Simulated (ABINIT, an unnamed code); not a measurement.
## TlS (I4/mcm): one start, several treatments of the self-energy

Wanted: the gap of TlS (I4/mcm) under several approximations, with cost.

Main program and level: ABINIT 10.8.3; LDA and many-body steps on it, plane waves.

The database entry behind the starting cell is an old determination (1949), so it need not match the best structure at ambient conditions.

## 1. Set-up

It takes space group I4/mcm (No. 140, tetragonal). Conventional cell: a = 7.786 Å, b = 7.786 Å, c = 6.800 Å, α = 90.00°, β = 90.00°, γ = 90.00°. Nearest to Tl lie 4 S at 2.60 Å. Tl has 8 S at 3.33 Å and 2 Tl at 3.40 Å nearest. Nearest to S lie 2 Tl at 2.60 Å. Farther neighbours and most contacts between anions are not listed.

Coordinates:

```cif
data_structure
_symmetry_space_group_name_H-M 'P 1'
_symmetry_Int_Tables_number 1
_cell_length_a 6.4708
_cell_length_b 6.4708
_cell_length_c 6.4708
_cell_angle_alpha 106.027
_cell_angle_beta 106.027
_cell_angle_gamma 116.604
_cell_volume 206.11
loop_
_atom_site_label
_atom_site_type_symbol
_atom_site_fract_x
_atom_site_fract_y
_atom_site_fract_z
_atom_site_occupancy
Tl1 Tl 0.75000 0.25000 0.50000 1
Tl2 Tl 0.25000 0.75000 0.50000 1
Tl3 Tl 0.25000 0.25000 0.00000 1
Tl4 Tl 0.75000 0.75000 0.00000 1
S5 S 0.67900 0.17900 0.85800 1
S6 S 0.17900 0.32100 0.50000 1
S7 S 0.32100 0.82100 0.14200 1
S8 S 0.82100 0.67900 0.50000 1
```

The cell and positions come from the Crystallography Open Database and are kept as given unless a step says otherwise. Spin-orbit coupling is left out unless a step names it.

## 2. Empty states on the mesh, 2×2×2 mesh, 735 bands

This step: ABINIT 10.8.3; DFT, LDA, plane waves, norm-conserving pseudopotentials.

The sums over transitions need many empty states on a uniform mesh; this step solves for them.

Input file run.abi:

```
acell 3*1.0 Angstrom
rprim 
  -3.893000000000 3.893000000000 3.400000000000
  3.893000000000 -3.893000000000 3.400000000000
  3.893000000000 3.893000000000 -3.400000000000
ntypat 2
znucl 81 16
natom 8
typat 1 1 1 1 2 2 2 2
xred 
  0.750000000000 0.250000000000 0.500000000000
  0.250000000000 0.750000000000 0.500000000000
  0.250000000000 0.250000000000 -0.000000000000
  0.750000000000 0.750000000000 -0.000000000000
  0.679000000000 0.179000000000 0.858000000000
  0.179000000000 0.321000000000 0.500000000000
  0.321000000000 0.821000000000 0.142000000000
  0.821000000000 0.679000000000 0.500000000000
pp_dirpath "pseudos"
pseudos "Tl.upf, S.upf"
ecut 34
ngkpt 2 2 2
nshiftk 1
shiftk 0 0 0
kptopt 1
chksymbreak 0
iscf -2
irdden 1
istwfk *1
nband 735
nbdbuf 66
tolwfr 1e-09
nstep 60
prtvol 0
indata_prefix "in"
outdata_prefix "out"
tmpdata_prefix "tmp"
```

Command:

```sh
$ OMP_NUM_THREADS=1 mpirun -n 8 abinit run.abi > log
```

Numbers of over 12 decimals in the logs are rounded to 6 here.

The log of the run:

```text
.Version 10.8.3 of ABINIT. v10.8.2 released Aug 2026.

 Symmetries : space group I4/m c m (#140); Bravais tI (body-center tetrag.)
[... echo of the input left out ...]
== DATASET  1 ==================================================================
-   mpi_nproc: 8, omp_nthreads: 1 (-1 if OMP is not activated)
-    --> not optimal distribution: autoparal keyword recommended in input file <--

--- !DatasetInfo
iteration_state: {dtset: 1, }
dimensions: {natom: 8, nkpt: 4, mband: 735, nsppol: 1, nspinor: 1, nspden: 1, mpw: 13232, }
[...]
4.50843    4.50845    4.51557    4.51565    4.51778    4.51786    4.52970    4.52979
   4.53714    4.53741    4.53927    4.54413    4.55628    4.55685    4.56249    4.56289
   4.56317    4.56468    4.56862    4.58616    4.59155    4.59753    4.61065
 prteigrs : prtvol=0 or 1, do not print more k-points.

== END DATASET(S) ==============================================================
================================================================================

 -outvars: echo values of variables after computation  --------
            nband         735
             nkpt           4
          spgroup         140
 [... the other variables as echoed above ...]

 Calculation completed.
```

Wall time 16 min (8 MPI ranks of Arm Neoverse V2, shared host); peak memory 1.8 GiB.

Numbers from this step:

```yaml
gap: 0.6596 eV
k_of_the_valence_top: 0.5, 0.5, 0.5
k_of_the_conduction_bottom: 0.5, 0.5, 0.5
least_direct_gap: 0.6596 eV
k_points_computed: 4
lowest_point_of_the_top_converged_band_above_the_valence_top: 109.9033 eV
```

On this mesh the gap is 0.660 eV.

The density comes from a self-consistent run that is not shown.

## 3. Screening, 2×2×2 mesh, 304 bands, screening to 141.5 eV

The RPA dielectric matrix is built and inverted for each q.

This step: RPA screening on LDA, plane waves, norm-conserving pseudopotentials.

run.abi, as its differences from that of step 2:

```diff
@@ -26,10 +26,11 @@
 chksymbreak 0
-iscf -2
-irdden 1
 istwfk *1
-nband 735
-nbdbuf 66
-tolwfr 1e-09
-nstep 60
-prtvol 0
+occopt 1
+irdwfk 1
+optdriver 3
+nband 304
+ecuteps 5.2
+inclvkb 2
+awtr 1
+symchi 1
 indata_prefix "in"
```

The log of the run:

```text
.Version 10.8.3 of ABINIT. v10.8.2 released Aug 2026.

 Symmetries : space group I4/m c m (#140); Bravais tI (body-center tetrag.)
[... echo of the input left out ...]
== DATASET  1 ==================================================================
-   mpi_nproc: 8, omp_nthreads: 1 (-1 if OMP is not activated)

--- !DatasetInfo
iteration_state: {dtset: 1, }
dimensions: {natom: 8, nkpt: 4, mband: 304, nsppol: 1, nspinor: 1, nspden: 1, mpw: 13232, }
cutoff_energies: {ecut:  34.0, pawecutdg:  -1.0, }
electrons: {nelect:   1.08000000E+02, charge:   0.00000000E+00, occopt:   1.00000000E+00, tsmear:   1.00000000E-02, }

 SCREENING: Calculation of the susceptibility and dielectric matrices

 Based on a program developped by R.W. Godby, V. Olevano, G. Onida, and L. Reining.
 Incorporated in ABINIT by V. Olevano, G.-M. Rignanese, and M. Torrent.
.Using double precision arithmetic ; gwpc =  8

[... cell and pseudopotentials left out ...]
--------------------------------------------------------------------------------

 ==== K-mesh for the wavefunctions ====
 Number of points in the irreducible wedge :     4
[... list of points left out ...]
 Together with 16 symmetry operations and time-reversal symmetry
 yields     8 points in the full Brillouin Zone.

 ==== Q-mesh for the screening function ====
 Number of points in the irreducible wedge :     4
[... list of points left out ...]
 Together with 16 symmetry operations and time-reversal symmetry
 yields     8 points in the full Brillouin Zone.

 setmesh: FFT mesh size selected  =    40x   40x   40
          total number of points  =        64000

 vcoul_init : cutoff-mode = AUXILIARY_FUNCTION
 q-points for optical limit:   1
     1)      0.000010    0.000020    0.000030

- screening: taking advantage of time-reversal symmetry
- Maximum band index for partially occupied states nbvw = 54
- Remaining bands to be divided among processors   nbcw = 250
- Number of bands treated by each node ~31

 Number of electrons calculated from density =  108.0000; Expected =  108.0000
 average of density, n =  0.077646
 r_s =    1.4541
 omega_plasma =   26.8791 [eV]

 calculating chi0 at frequencies [eV] :
  1    0.000000E+00    0.000000E+00
  2    0.000000E+00    2.687914E+01

--------------------------------------------------------------------------------
  q-point number  1        q = ( 0.000000, 0.000000, 0.000000) [r.l.u.]
--------------------------------------------------------------------------------
[... chi0 elements left out ...]
 For q-point:  0.000010 0.000020 0.000030
  dielectric constant =   9.5425
  dielectric constant without local fields =  11.4095

  Average fulfillment of the sum rule on Im[epsilon] for q-point    1 :     67.75  [%]
[... wings left out ...]
  q-point number  2        q = ( 0.500000, 0.000000, 0.000000) [r.l.u.]
--------------------------------------------------------------------------------
[... chi0 elements left out ...]
  Average fulfillment of the sum rule on Im[epsilon] for q-point    2 :     72.30  [%]

 [... 2 further q-points ...]
```

Elapsed: 2.9 min, on 8 MPI ranks; peak memory 4.9 GiB; 23 min of CPU time.

Numbers from this step:

```
ε∞ with local fields, on this mesh, along the program's q direction : 9.543
the same without local fields                                       : 11.41
plasma frequency                                                    : 26.88 eV
plane waves in the screening matrix                                 : 791
```

Local fields lower ε∞ by 16 %. On a Γ-centred mesh this coarse the value itself is usually too large, while a short band sum pulls it down.

## 4. G0W0, Godby-Needs plasmon pole

The self-energy is evaluated for the states that the input lists, and the levels follow from it, in one-shot runs by the linearised quasiparticle equation.

This step: G0W0 on LDA, plane waves, norm-conserving pseudopotentials.

run.abi, as its differences from that of step 3:

```diff
@@ -29,8 +29,17 @@
 irdwfk 1
-optdriver 3
+optdriver 4
 nband 304
+gwcalctyp 0
+ecutsigx 34
+symsigma 1
+nkptgw 2
+kptgw 
+  0.5000000000 0.5000000000 0.5000000000
+  0.0000000000 0.0000000000 0.0000000000
+bdgw 
+  53 56
+  51 56
 ecuteps 5.2
-inclvkb 2
-awtr 1
-symchi 1
+irdscr 1
+ppmodel 1
 indata_prefix "in"
```

The log of the run:

```text
.Version 10.8.3 of ABINIT. v10.8.2 released Aug 2026.

 Symmetries : space group I4/m c m (#140); Bravais tI (body-center tetrag.)
[... echo of the input left out ...]
== DATASET  1 ==================================================================
-   mpi_nproc: 8, omp_nthreads: 1 (-1 if OMP is not activated)

--- !DatasetInfo
iteration_state: {dtset: 1, }
dimensions: {natom: 8, nkpt: 4, mband: 304, nsppol: 1, nspinor: 1, nspden: 1, mpw: 13232, }
cutoff_energies: {ecut:  34.0, pawecutdg:  -1.0, }
electrons: {nelect:   1.08000000E+02, charge:   0.00000000E+00, occopt:   1.00000000E+00, tsmear:   1.00000000E-02, }

 SIGMA: Calculation of the GW corrections

 Based on a program developped by R.W. Godby, V. Olevano, G. Onida, and L. Reining.
 Incorporated in ABINIT by V. Olevano, G.-M. Rignanese, and M. Torrent.
.Using double precision arithmetic ; gwpc =  8

[... cell and pseudopotentials left out ...]
--------------------------------------------------------------------------------

 ==== K-mesh for the wavefunctions ====
 Number of points in the irreducible wedge :     4
[... list of points left out ...]
 Together with 16 symmetry operations and time-reversal symmetry
 yields     8 points in the full Brillouin Zone.

 ==== Q-mesh for screening function ====
 Number of points in the irreducible wedge :     4
[... list of points left out ...]
 Together with 16 symmetry operations and time-reversal symmetry
 yields     8 points in the full Brillouin Zone.

 vcoul_init : cutoff-mode = AUXILIARY_FUNCTION
 q-points for optical limit:   1
     1)      0.000010    0.000020    0.000030
 setmesh: FFT mesh size selected  =    60x   60x   60
          total number of points  =       216000

 Number of electrons calculated from density =  108.0000; Expected =  108.0000
 average of density, n =  0.077646
 r_s =    1.4541
 omega_plasma =   26.8791 [eV]

 === KS Band Gaps ===
  >>>> For spin  1
   Minimum direct gap =   0.6594 [eV], located at k-point      :   0.5000  0.5000  0.5000
   Fundamental gap    =   0.6594 [eV], Top of valence bands at :   0.5000  0.5000  0.5000
                                       Bottom of conduction at :   0.5000  0.5000  0.5000
 SIGMA fundamental parameters:
 PLASMON POLE MODEL  1
 number of plane-waves for SigmaX                13129
 number of plane-waves for SigmaC and W            791
 number of plane-waves for wavefunctions         13129
 number of bands                                   304
 number of independent spin polarizations            1
 number of spinorial components                      1
 number of k-points in IBZ                           4
 number of q-points in IBZ                           4
 number of symmetry operations                      16
 number of k-points in BZ                            8
 number of q-points in BZ                            8
 number of frequencies for dSigma/dE                 9
 frequency step for dSigma/dE [eV]                0.25
 number of omega for Sigma on real axis              0
 max omega for Sigma on real axis  [eV]           0.00
 zcut for avoiding poles [eV]                     0.10

 EPSILON^-1 parameters (SCR file):
 dimension of the eps^-1 matrix on file            791
 dimension of the eps^-1 matrix used               791
 number of plane-waves for wavefunctions         13129
 number of bands                                   304
 number of q-points in IBZ                           4
 number of frequencies                               2
 number of real frequencies                          1
 number of imag frequencies                          1

 matrix elements of self-energy operator (all in [eV])

 Perturbative Calculation

--- !SelfEnergy_ee
iteration_state: {dtset: 1, }
kpoint     : [   0.500,    0.500,    0.500, ]
spin       : 1
KS_gap     :    0.659
QP_gap     :    1.517
Delta_QP_KS:    0.857
data: !SigmaeeData |
     Band     E0 <VxcDFT>   SigX SigC(E0)      Z dSigC/dE  Sig(E)    E-E0       E
       53   4.834 -12.781 -15.663   2.449   0.768  -0.302 -13.114  -0.333   4.502
       54   6.049 -13.799 -15.471   1.484   0.784  -0.275 -13.946  -0.147   5.902
       55   6.709 -10.481  -6.592  -3.023   0.820  -0.219  -9.771   0.710   7.419
       56   7.347 -13.776  -9.917  -2.983   0.791  -0.265 -13.083   0.693   8.039

--- !SelfEnergy_ee
iteration_state: {dtset: 1, }
kpoint     : [   0.000,    0.000,    0.000, ]
spin       : 1
KS_gap     :    1.964
QP_gap     :    2.817
Delta_QP_KS:    0.853
data: !SigmaeeData |
     Band     E0 <VxcDFT>   SigX SigC(E0)      Z dSigC/dE  Sig(E)    E-E0       E
       51   4.588 -12.788 -15.041   1.921   0.778  -0.285 -13.046  -0.259   4.329
       52   4.588 -12.788 -15.041   1.921   0.778  -0.285 -13.046  -0.259   4.329
       53   4.589 -13.313 -15.223   1.678   0.775  -0.290 -13.493  -0.180   4.410
       54   4.904 -13.008 -15.793   2.366   0.770  -0.299 -13.330  -0.322   4.582
       55   6.868 -12.897  -9.493  -2.732   0.790  -0.265 -12.365   0.531   7.400
       56   7.442 -13.576  -9.812  -2.974   0.783  -0.277 -12.958   0.619   8.061

== END DATASET(S) ==============================================================
================================================================================

 -outvars: echo values of variables after computation  --------
           etotal      0.0000000000E+00
            nband         304
             nkpt           4
          spgroup         140
 [... the other variables as echoed above ...]

 Calculation completed.
```

The job ended after 41 s (8 MPI ranks; peak memory 3.8 GiB; 5.5 min of CPU time).

This step gave:

* G0W0 gap on the points computed: 1.498 eV
* starting gap on the mesh: 0.6596 eV
* k of the valence top: 0.5, 0.5, 0.5
* k of the conduction bottom: 0, 0, 0
* Z at the valence top: 0.784
* Z at the conduction bottom: 0.79
* least direct G0W0 gap on the computed points: 1.517 eV

The gap on the mesh goes from 0.66 eV to 1.50 eV, a correction of +0.84 eV.

## 5. G0W0, von der Linden-Horsch plasmon pole

run.abi, as its differences from that of step 4:

```diff
@@ -43,3 +43,3 @@
 irdscr 1
-ppmodel 1
+ppmodel 3
 indata_prefix "in"
```

The log of the run:

```text
.Version 10.8.3 of ABINIT. v10.8.2 released Aug 2026.

 Symmetries : space group I4/m c m (#140); Bravais tI (body-center tetrag.)
[... echo of the input left out ...]
== DATASET  1 ==================================================================
-   mpi_nproc: 8, omp_nthreads: 1 (-1 if OMP is not activated)

--- !DatasetInfo
iteration_state: {dtset: 1, }
dimensions: {natom: 8, nkpt: 4, mband: 304, nsppol: 1, nspinor: 1, nspden: 1, mpw: 13232, }
cutoff_energies: {ecut:  34.0, pawecutdg:  -1.0, }
electrons: {nelect:   1.08000000E+02, charge:   0.00000000E+00, occopt:   1.00000000E+00, tsmear:   1.00000000E-02, }

 SIGMA: Calculation of the GW corrections

 Based on a program developped by R.W. Godby, V. Olevano, G. Onida, and L. Reining.
 Incorporated in ABINIT by V. Olevano, G.-M. Rignanese, and M. Torrent.
.Using double precision arithmetic ; gwpc =  8

[... cell and pseudopotentials left out ...]
--------------------------------------------------------------------------------

 ==== K-mesh for the wavefunctions ====
 Number of points in the irreducible wedge :     4
[... list of points left out ...]
 Together with 16 symmetry operations and time-reversal symmetry
 yields     8 points in the full Brillouin Zone.

 ==== Q-mesh for screening function ====
 Number of points in the irreducible wedge :     4
[... list of points left out ...]
 Together with 16 symmetry operations and time-reversal symmetry
 yields     8 points in the full Brillouin Zone.

 vcoul_init : cutoff-mode = AUXILIARY_FUNCTION
 q-points for optical limit:   1
     1)      0.000010    0.000020    0.000030
 setmesh: FFT mesh size selected  =    60x   60x   60
          total number of points  =       216000

 Number of electrons calculated from density =  108.0000; Expected =  108.0000
[...]
number of omega for Sigma on real axis              0
 max omega for Sigma on real axis  [eV]           0.00
 zcut for avoiding poles [eV]                     0.10

 EPSILON^-1 parameters (SCR file):
 dimension of the eps^-1 matrix on file            791
 dimension of the eps^-1 matrix used               791
 number of plane-waves for wavefunctions         13129
 number of bands                                   304
 number of q-points in IBZ                           4
 number of frequencies                               2
 number of real frequencies                          1
 number of imag frequencies                          1

 matrix elements of self-energy operator (all in [eV])

 Perturbative Calculation

--- !SelfEnergy_ee
iteration_state: {dtset: 1, }
kpoint     : [   0.500,    0.500,    0.500, ]
spin       : 1
KS_gap     :    0.659
QP_gap     :    1.526
Delta_QP_KS:    0.867
data: !SigmaeeData |
     Band     E0 <VxcDFT>   SigX SigC(E0)      Z dSigC/dE  Sig(E)    E-E0       E
       53   4.834 -12.781 -15.663   1.988   0.832  -0.202 -13.525  -0.744   4.091
       54   6.049 -13.799 -15.471   1.074   0.842  -0.187 -14.302  -0.503   5.546
       55   6.709 -10.481  -6.592  -3.474   0.875  -0.142 -10.118   0.363   7.072
[...]
--- !SelfEnergy_ee
iteration_state: {dtset: 1, }
kpoint     : [   0.000,    0.000,    0.000, ]
spin       : 1
KS_gap     :    1.964
QP_gap     :    2.963
Delta_QP_KS:    0.999
data: !SigmaeeData |
     Band     E0 <VxcDFT>   SigX SigC(E0)      Z dSigC/dE  Sig(E)    E-E0       E
[...]
55   6.868 -12.897  -9.493  -3.076   0.847  -0.180 -12.619   0.278   7.146
       56   7.442 -13.576  -9.812  -3.296   0.841  -0.189 -13.183   0.394   7.836

== END DATASET(S) ==============================================================
================================================================================

 -outvars: echo values of variables after computation  --------
           etotal      0.0000000000E+00
            nband         304
             nkpt           4
          spgroup         140
 [... the other variables as echoed above ...]

 Calculation completed.
```

Wall time 26 s (8 MPI ranks); peak memory 3.4 GiB.

This step gave:

```
G0W0 gap on the points computed              : 1.526 eV
starting gap on the mesh                     : 0.6596 eV
k of the valence top                         : 0.5, 0.5, 0.5
k of the conduction bottom                   : 0.5, 0.5, 0.5
Z at the valence top                         : 0.842
Z at the conduction bottom                   : 0.875
least direct G0W0 gap on the computed points : 1.526 eV
```

Against G0W0 in ABINIT (2×2×2 mesh, 304 bands, screening to 141.5 eV, Godby-Needs plasmon pole), the gap moves by +0.028 eV.

(Continued in part 2 of 2.)

[Paths, hosts, dates, memory and timing lines, banners, echoed tables and standing remarks are left out of the program output.]

[Logs are printed without paths, hosts, clocks, repeated set-up lines and the standing remarks that a program may print on its own settings, such as how far it seeks lower states.]

[Runs of the session that timed out or met a known fault of the program may be left out.]

[Hosts, paths, dates, database ids (printed as entryN), source tags and the programs' standing remarks are cut or masked in the printed files.]

[G0W0 gaps are taken among the corrected bands and points alone; a level outside them can change the order at an edge.]

[Where the unnamed code stands beside ABINIT at settings called matched, ABINIT's density can come from a denser mesh and the files from another edition; pairs whose starting gaps differed by over 0.03 eV were left out, so agreement reads better than it is.]
